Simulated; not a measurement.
**LiLaW2O8 (P-1): relaxation for a chemical potential**

The cell holds 24 atoms: 2 Li, 2 La, 4 W and 16 O. Its edges and angles: a = 7.113 Å, b = 7.383 Å, c = 7.558 Å, α = 114.0°, β = 115.6°, γ = 91.0°.

| Item | Value |
| --- | --- |
| method | plane-wave PAW DFT, PBEsol; relaxation of a reference phase for chemical potentials; PAW set soft_1 |
| program | unnamed code |
| settings | cutoff 420 eV, 4×4×5 k-mesh, smearing width 0.01 eV, PAW set soft 1 |
| cost | 1 run, 4.3 min in all on 8 threads of Arm Neoverse V1, shared host (the runs of this entry) |
| formation energy from Li (bcc), La (dhcp), W (bcc) and O (O2 molecule) | -2.592 eV/atom |
| volume per atom, start and end | 13.89 and 13.24 Å³ |
| cell vectors at the end, lengths | 7.113, 7.383, 7.558 Å |

The cell shrank by 4.6 % in volume. First to last step the energy falls by 0.615 eV, across changes of basis; the largest move, 0.11 Å, is that of Li2 and 1 other atom alike.

[Hosts, paths, dates, database ids (printed as entryN), source tags and the programs' standing remarks are cut or masked in the printed files.]
